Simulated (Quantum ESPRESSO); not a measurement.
# TePb (Fm-3m): phonons against volume, part 4 of 8

Which modes of TePb drive its thermal expansion?

Quantum ESPRESSO 7.5; DFT PBE, scalar-relativistic, plane waves, GBRV ultrasoft pseudopotentials.

So far. Step 3 (Relaxation): After the last step pw.x solved the final cell once more on a basis chosen for it, which moves the energy without moving the atoms. Step 4 (Self-consistent run): On a basis chosen for the relaxed cell the pressure is -0.008 GPa, small enough for phonons.

## (5) Zone-centre response

In a polar crystal the Born charges and ε∞ give the long-range dipole term that a finite supercell misses.

Input file ph.in:

```
phonons
&inputph
   prefix = 'x'
   outdir = './tmp'
   fildyn = 'x.dyn'
   tr2_ph = 1.0d-18
   epsil = .true.
/
0.000000000 0.000000000 0.000000000
```

Input file scf.in:

```
&control
   calculation = 'scf'
   prefix = 'x'
   outdir = './tmp'
   pseudo_dir = './pseudo'
   tprnfor = .true.
   tstress = .true.
/
&system
   ibrav = 0
   nat = 2
   ntyp = 2
   ecutwfc = 40.0
   ecutrho = 240.0
   occupations = 'fixed'
   nbnd = 12
/
&electrons
   conv_thr = 1.0d-12
   mixing_beta = 0.7
   electron_maxstep = 100
/
ATOMIC_SPECIES
 Te    127.6000  Te.upf
 Pb    207.2000  Pb.upf
CELL_PARAMETERS angstrom
     0.000000000    3.281530339    3.281530339
     3.281530339    0.000000000    3.281530339
     3.281530339    3.281530339    0.000000000
ATOMIC_POSITIONS crystal
 Te     0.500000000   0.500000000   0.500000000
 Pb     0.000000000   0.000000000   0.000000000
K_POINTS automatic
 8 8 8 0 0 0
```

Command:

```sh
$ OMP_NUM_THREADS=1 mpirun -n 8 ph.x -nk 8 -in ph.in > ph.out
```

What it wrote:

```text
[banner, memory and clock lines left out]
Program PHONON v.7.5

     ./tmp/x.save/

     IMPORTANT: XC functional enforced from input :
     Exchange-correlation= PBE
                           (   1   4   3   4   0   0   0)
     Any further DFT definition will be discarded
     Please, verify this is what you really want

     G-vector sticks info

     Check: negative core charge=   -0.000002

     negative rho (up, down):  1.605E-02 0.000E+00
     Reading collected, re-writing distributed wavefunctions in ./tmp/

     Number and degeneracy of irreps per q-point
       N         xq(1)         xq(2)         xq(3)   N irreps
       1   0.000000000   0.000000000   0.000000000       2
        3   3

     Calculation of q =    0.0000000   0.0000000   0.0000000

     phonons

     bravais-lattice index     =            0
     lattice parameter (alat)  =       8.7698  a.u.
     unit-cell volume          =     476.9313 (a.u.)^3
     number of atoms/cell      =            2
     number of atomic types    =            2
     kinetic-energy cut-off    =      40.0000  Ry
     charge density cut-off    =     240.0000  Ry
     convergence threshold     =      1.0E-18
     beta                      =       0.7000
     number of iterations used =            4
     Exchange-correlation= PBE
                           (   1   4   3   4   0   0   0)

     celldm(1)=    8.76981  celldm(2)=    0.00000  celldm(3)=    0.00000
     celldm(4)=    0.00000  celldm(5)=    0.00000  celldm(6)=    0.00000

     crystal axes: (cart. coord. in units of alat)
               a(1) = (  0.0000  0.7071  0.7071 )
               a(2) = (  0.7071  0.0000  0.7071 )
               a(3) = (  0.7071  0.7071  0.0000 )

     reciprocal axes: (cart. coord. in units 2 pi/alat)
               b(1) = ( -0.7071  0.7071  0.7071 )
               b(2) = (  0.7071 -0.7071  0.7071 )
               b(3) = (  0.7071  0.7071 -0.7071 )

     Atoms inside the unit cell:

     Cartesian axes

     site n.  atom      mass           positions (alat units)
        1  Te    127.6000   tau(    1) = (    0.70711    0.70711    0.70711  )
        2  Pb    207.2000   tau(    2) = (    0.00000    0.00000    0.00000  )

     Computing dynamical matrix for
                    q = (   0.0000000   0.0000000   0.0000000 )

     49 Sym.Ops. (with q -> -q+G )

     G cutoff =  467.5543  (  29939 G-vectors)     FFT grid: ( 45, 45, 45)
     G cutoff =  311.7029  (  16361 G-vectors)  smooth grid: ( 36, 36, 36)
     number of k points=    29
                       cart. coord. in units 2pi/alat
        k(    1) = (   0.0000000   0.0000000   0.0000000), wk =   0.0039062
        k(    2) = (   0.0883883   0.0883883  -0.0883883), wk =   0.0312500
        k(    3) = (   0.1767767   0.1767767  -0.1767767), wk =   0.0312500
        k(    4) = (   0.2651650   0.2651650  -0.2651650), wk =   0.0312500
        k(    5) = (  -0.3535534  -0.3535534   0.3535534), wk =   0.0156250
        k(    6) = (   0.1767767   0.0000000   0.0000000), wk =   0.0234375
        k(    7) = (   0.2651650   0.0883883  -0.0883883), wk =   0.0937500
        k(    8) = (   0.3535534   0.1767767  -0.1767767), wk =   0.0937500
        k(    9) = (  -0.2651650  -0.4419417   0.4419417), wk =   0.0937500
        k(   10) = (  -0.1767767  -0.3535534   0.3535534), wk =   0.0937500
        k(   11) = (  -0.0883883  -0.2651650   0.2651650), wk =   0.0937500
        k(   12) = (   0.0000000  -0.1767767   0.1767767), wk =   0.0468750
        k(   13) = (   0.3535534   0.0000000   0.0000000), wk =   0.0234375
        k(   14) = (   0.4419417   0.0883883  -0.0883883), wk =   0.0937500
        k(   15) = (  -0.1767767  -0.5303301   0.5303301), wk =   0.0937500
        k(   16) = (  -0.0883883  -0.4419417   0.4419417), wk =   0.0937500
[...]
k(   22) = (   0.3535534   0.1767767   0.0000000), wk =   0.0937500
        k(   23) = (  -0.2651650  -0.4419417   0.6187184), wk =   0.1875000
        k(   24) = (  -0.1767767  -0.3535534   0.5303301), wk =   0.0937500
        k(   25) = (  -0.1767767  -0.5303301   0.7071068), wk =   0.0937500
        k(   26) = (  -0.0883883  -0.4419417   0.6187184), wk =   0.1875000
        k(   27) = (   0.0000000  -0.3535534   0.5303301), wk =   0.0937500
        k(   28) = (  -0.7071068   0.1767767  -0.0000000), wk =   0.0468750
        k(   29) = (  -0.7071068   0.3535534   0.0000000), wk =   0.0234375

     PseudoPot. # 1 for Te read from file:
     ./pseudo/Te.upf
     Pseudo is Ultrasoft + core correction, Zval =  6.0
     Using radial grid of  891 points,  5 beta functions with:
                l(1) =   0
                l(2) =   0
                l(3) =   1
                l(4) =   1
                l(5) =   2
     Q(r) pseudized with  6 coefficients,  rinner =    1.800   1.800   1.800
                                                       1.800   1.800

     PseudoPot. # 2 for Pb read from file:
     ./pseudo/Pb.upf
     Pseudo is Ultrasoft + core correction, Zval = 14.0
     Using radial grid of  899 points,  6 beta functions with:
                l(1) =   0
                l(2) =   0
                l(3) =   1
                l(4) =   1
                l(5) =   2
                l(6) =   2
     Q(r) pseudized with  6 coefficients,  rinner =    1.000   1.000   1.000
                                                       1.000   1.000

     Mode symmetry, O_h (m-3m)  point group:

     Electric field:
     Dielectric constant
     Born effective charges as d Force / d E

     Atomic displacements:
     There are    2 irreducible representations

     Representation     1      3 modes -  To be done

     Representation     2      3 modes -  To be done

     Alpha used in Ewald sum =   2.3000

     negative rho (up, down):  1.605E-02 0.000E+00

     Electric Fields Calculation

      thresh= 1.000E-02 alpha_mix =  0.700 |ddv_scf|^2 =  3.245E-07

      thresh= 5.696E-05 alpha_mix =  0.700 |ddv_scf|^2 =  3.211E-08

      thresh= 1.792E-05 alpha_mix =  0.700 |ddv_scf|^2 =  3.888E-09

      thresh= 6.236E-06 alpha_mix =  0.700 |ddv_scf|^2 =  5.087E-10

      thresh= 2.255E-06 alpha_mix =  0.700 |ddv_scf|^2 =  1.587E-12

      thresh= 1.260E-07 alpha_mix =  0.700 |ddv_scf|^2 =  8.675E-15

      thresh= 9.314E-09 alpha_mix =  0.700 |ddv_scf|^2 =  6.264E-16

      thresh= 2.503E-09 alpha_mix =  0.700 |ddv_scf|^2 =  5.413E-18

      thresh= 2.327E-10 alpha_mix =  0.700 |ddv_scf|^2 =  6.271E-20

     End of electric fields calculation

          Dielectric constant in cartesian axis

          (      27.484077371      -0.000000000      -0.000000000 )
          (       0.000000000      27.484077371      -0.000000000 )
          (      -0.000000000       0.000000000      27.484077371 )

          Effective charges (d Force / dE) in cartesian axis without acoustic sum rule applied (asr)

           atom    1  Te    Mean Z*:       -5.74510
      Ex  (       -5.74510        0.00000        0.00000 )
      Ey  (        0.00000       -5.74510        0.00000 )
      Ez  (       -0.00000        0.00000       -5.74510 )
           atom    2  Pb    Mean Z*:        5.72020
      Ex  (        5.72020       -0.00000       -0.00000 )
      Ey  (       -0.00000        5.72020       -0.00000 )
      Ez  (       -0.00000       -0.00000        5.72020 )

          Effective charges Sum: Mean:       -0.02490
             -0.02490       -0.00000       -0.00000
             -0.00000       -0.02490        0.00000
             -0.00000        0.00000       -0.02490

          Effective charges (d Force / dE) in cartesian axis with asr applied:
           atom    1  Te    Mean Z*:       -5.73265
      E*x (       -5.73265        0.00000        0.00000 )
      E*y (        0.00000       -5.73265        0.00000 )
      E*z (        0.00000        0.00000       -5.73265 )
           atom    2  Pb    Mean Z*:        5.73265
      E*x (        5.73265       -0.00000       -0.00000 )
      E*y (       -0.00000        5.73265       -0.00000 )
      E*z (       -0.00000       -0.00000        5.73265 )

     Representation #   1 modes #   1   2   3

     Self-consistent Calculation

      thresh= 1.000E-02 alpha_mix =  0.700 |ddv_scf|^2 =  1.466E-06

      thresh= 1.211E-04 alpha_mix =  0.700 |ddv_scf|^2 =  5.354E-07

      thresh= 7.317E-05 alpha_mix =  0.700 |ddv_scf|^2 =  4.329E-10

      thresh= 2.081E-06 alpha_mix =  0.700 |ddv_scf|^2 =  2.674E-11

      thresh= 5.171E-07 alpha_mix =  0.700 |ddv_scf|^2 =  2.063E-12

      thresh= 1.436E-07 alpha_mix =  0.700 |ddv_scf|^2 =  1.497E-14

      thresh= 1.223E-08 alpha_mix =  0.700 |ddv_scf|^2 =  9.360E-16

[...]
End of self-consistent calculation

     Convergence has been achieved

     Representation #   2 modes #   4   5   6

     Self-consistent Calculation

[...]
thresh= 1.679E-05 alpha_mix =  0.700 |ddv_scf|^2 =  4.517E-09

      thresh= 6.721E-06 alpha_mix =  0.700 |ddv_scf|^2 =  2.660E-10

      thresh= 1.631E-06 alpha_mix =  0.700 |ddv_scf|^2 =  1.057E-11

      thresh= 3.252E-07 alpha_mix =  0.700 |ddv_scf|^2 =  1.581E-13

      thresh= 3.977E-08 alpha_mix =  0.700 |ddv_scf|^2 =  3.693E-15

      thresh= 6.077E-09 alpha_mix =  0.700 |ddv_scf|^2 =  8.811E-17

      thresh= 9.387E-10 alpha_mix =  0.700 |ddv_scf|^2 =  1.442E-18

      thresh= 1.201E-10 alpha_mix =  0.700 |ddv_scf|^2 =  6.325E-20

     End of self-consistent calculation

     Convergence has been achieved

     Number of q in the star =    1
     List of q in the star:
          1   0.000000000   0.000000000   0.000000000

          Dielectric constant in cartesian axis

          (      27.484077371      -0.000000000      -0.000000000 )
          (       0.000000000      27.484077371      -0.000000000 )
          (      -0.000000000       0.000000000      27.484077371 )

          Effective charges (d Force / dE) in cartesian axis without acoustic sum rule applied (asr)

           atom    1  Te    Mean Z*:       -5.74510
      Ex  (       -5.74510        0.00000        0.00000 )
      Ey  (        0.00000       -5.74510        0.00000 )
      Ez  (       -0.00000        0.00000       -5.74510 )
           atom    2  Pb    Mean Z*:        5.72020
      Ex  (        5.72020       -0.00000       -0.00000 )
      Ey  (       -0.00000        5.72020       -0.00000 )
      Ez  (       -0.00000       -0.00000        5.72020 )

          Effective charges Sum: Mean:       -0.02490
             -0.02490       -0.00000       -0.00000
             -0.00000       -0.02490        0.00000
             -0.00000        0.00000       -0.02490

          Effective charges (d Force / dE) in cartesian axis with asr applied:
           atom    1  Te    Mean Z*:       -5.73265
      E*x (       -5.73265        0.00000        0.00000 )
      E*y (        0.00000       -5.73265        0.00000 )
      E*z (        0.00000        0.00000       -5.73265 )
           atom    2  Pb    Mean Z*:        5.73265
      E*x (        5.73265       -0.00000       -0.00000 )
      E*y (       -0.00000        5.73265       -0.00000 )
      E*z (       -0.00000       -0.00000        5.73265 )

     Diagonalizing the dynamical matrix

     q = (    0.000000000   0.000000000   0.000000000 )

 **************************************************************************
     freq (    1) =       0.017003 [THz] =       0.567147 [cm-1]
     freq (    2) =       0.017003 [THz] =       0.567147 [cm-1]
     freq (    3) =       0.017003 [THz] =       0.567147 [cm-1]
     freq (    4) =       0.599912 [THz] =      20.010904 [cm-1]
     freq (    5) =       0.599912 [THz] =      20.010904 [cm-1]
     freq (    6) =       0.599912 [THz] =      20.010904 [cm-1]
 **************************************************************************

     Mode symmetry, O_h (m-3m)  point group:

     freq (   1-   3) =          0.6  [cm-1]   --> T_1u G_15  G_4- I
     freq (   4-   6) =         20.0  [cm-1]   --> T_1u G_15  G_4- I
```

Wall time 73 s (8 MPI ranks of Arm Neoverse V2, shared host); 9.8 min of CPU time.

This step gave:

| Item | Value |
| --- | --- |
| Γ frequencies | 0.57, 0.57, 0.57, 20.01, 20.01, 20.01 cm⁻¹ (negative: imaginary) |
| Γ symmetry | T_1u G_15 G_4- I, T_1u G_15 G_4- I, T_1u G_15 G_4- I, T_1u G_15 G_4- I, T_1u G_15 G_4- I, T_1u G_15 G_4- I |

ε∞:

```
27.48  0.00  0.00
 0.00 27.48  0.00
 0.00  0.00 27.48
```

Born charge (rows field, columns displacement), before the sum rule (e), principal values of the symmetric part by kind of site:

```csv
atom,atoms with these values,low,middle,high,mean
Te1,1,-5.75,-5.75,-5.75,-5.75
Pb2,1,5.72,5.72,5.72,5.72
```

In full for Te1:

```
-5.75  0.00  0.00
 0.00 -5.75  0.00
 0.00  0.00 -5.75
```

The Born charges sum to zero within 0.025 e; the rest is removed before use. Acoustic frequencies in this log differ from zero by the error of the sum rule, which ph.x does not impose.

(Continued in part 5 of 8.)

[Logs are printed without paths, hosts, clocks, repeated set-up lines and the standing remarks that a program may print on its own settings, such as how far it seeks lower states.]

[Hosts, paths, dates, database ids (printed as entryN), source tags and the programs' standing remarks are cut or masked in the printed files.]

[A step with changed settings may run another functional than the one named; its input shows which.]

[Pressures of single members of a volume series are the stress at the run's cutoff; with an incomplete basis they can lie off −dE/dV of the same runs, and they are not shown converged.]
